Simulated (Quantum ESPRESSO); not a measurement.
### Aluminum (Fm-3m): electron-phonon coupling

The structure is cubic, space group Fm-3m (No. 225). The conventional cell has a = 3.978 Å, b = 3.978 Å, c = 3.978 Å, α = 90.00°, β = 90.00°, γ = 90.00°. Nearest to Al lie 12 Al at 2.81 Å.

```xyz
1
Lattice="0.0000 1.9892 1.9892 1.9892 0.0000 1.9892 1.9892 1.9892 0.0000" Properties=species:S:1:pos:R:3 pbc="T T T"
Al    0.0000    0.0000    0.0000
```

```yaml
method: DFT LDA, scalar-relativistic, plane waves, PseudoDojo norm-conserving pseudopotentials
program: Quantum ESPRESSO 7.5
settings_of_one_run: cutoff 44 Ry, 16×16×16 k-mesh, Marzari-Vanderbilt occupations, smearing width 0.02 Ry, response threshold 1.00e-18, electron phonon on, 4×4×4 q-mesh
notes: These are harmonic frequencies at zero temperature: anharmonic shifts and linewidths and thermal expansion are left out. In a metal the frequencies hang on the k mesh and the smearing, most of all near Kohn anomalies.
space_group_after_relaxation: Fm-3m
volume_per_atom: 15.7 Å³
q_mesh: 4×4×4
lowest_mode_on_the_q_mesh_acoustic_ones_at_the_zone_centre_apart: 115.3 cm⁻¹
zero_point_energy_per_atom: 40.2 meV
heat_capacity_at_300_k: 22.7 J/(mol atoms K)
vibrational_entropy_at_300_k: 26.4 J/(mol atoms K)
coupling_constant_for_broadenings_of_0p01_to_0p04_ry: 0.39 to 0.40
logarithmic_mean_frequency_over_the_same_range: 326 to 330 K
imaginary_modes_on_the_q_mesh: none
```

λ is about 0.39 and holds within 15 % over the middle broadenings, a weak coupling. Aluminum (Fm-3m) is dynamically stable on the 4×4×4 mesh; its spectrum reaches 329 cm⁻¹.

Measured cost of this study's runs, whether or not they are used above (LDA, Al, 1 atom), on shared hosts:

| program | run | k-mesh | cutoff | q-mesh | hardware | runs | wall time |
| --- | --- | --- | --- | --- | --- | --- | --- |
| Quantum ESPRESSO's pw.x | SCF | 8×8×8 | 44 Ry | – | 4 MPI ranks of Intel Xeon at 2.50GHz (Skylake/Cascade Lake) | 1 | 4.4 s |
| Quantum ESPRESSO's pw.x | cell relaxation | 16×16×16 | 53 Ry | – | 4 MPI ranks of Intel Xeon at 2.50GHz (Skylake/Cascade Lake) | 1 | 46 s |
| Quantum ESPRESSO's pw.x | SCF | 16×16×16 | 44 Ry | – | 4 MPI ranks of Intel Xeon at 2.50GHz (Skylake/Cascade Lake) | 2 | 19 to 22 s each |
| Quantum ESPRESSO's pw.x | SCF | 32×32×32 | 44 Ry | – | 4 MPI ranks of Intel Xeon at 2.50GHz (Skylake/Cascade Lake) | 1 | 42 s |
| Quantum ESPRESSO's ph.x | phonons by linear response | 16×16×16 | 44 Ry | 4×4×4 | 4 MPI ranks of Intel Xeon at 2.50GHz (Skylake/Cascade Lake) | 1 | 20 min |
| Quantum ESPRESSO's q2r.x | real-space force constants | 16×16×16 | 44 Ry | 4×4×4 | 1 thread of Intel Xeon at 2.50GHz (Skylake/Cascade Lake) | 1 | 1.1 s |
| Quantum ESPRESSO's matdyn.x | phonon dispersion | 16×16×16 | 44 Ry | 4×4×4 | 1 thread of Intel Xeon at 2.50GHz (Skylake/Cascade Lake) | 1 | 0.89 s |
| Quantum ESPRESSO's matdyn.x | phonon density of states, Eliashberg function | 16×16×16 | 44 Ry | 4×4×4 | 1 thread of Intel Xeon at 2.50GHz (Skylake/Cascade Lake) | 1 | 53 s |

Each time is that of one step. Some steps read the files of earlier runs, which need not all be listed here.

[Host names and launcher messages were left out of these logs when they were recorded.]

[Logs are printed without paths, hosts, clocks, repeated set-up lines and the standing remarks that a program may print on its own settings, such as how far it seeks lower states.]

[Hosts, paths, dates, database ids (printed as entryN), source tags and the programs' standing remarks are cut or masked in the printed files.]
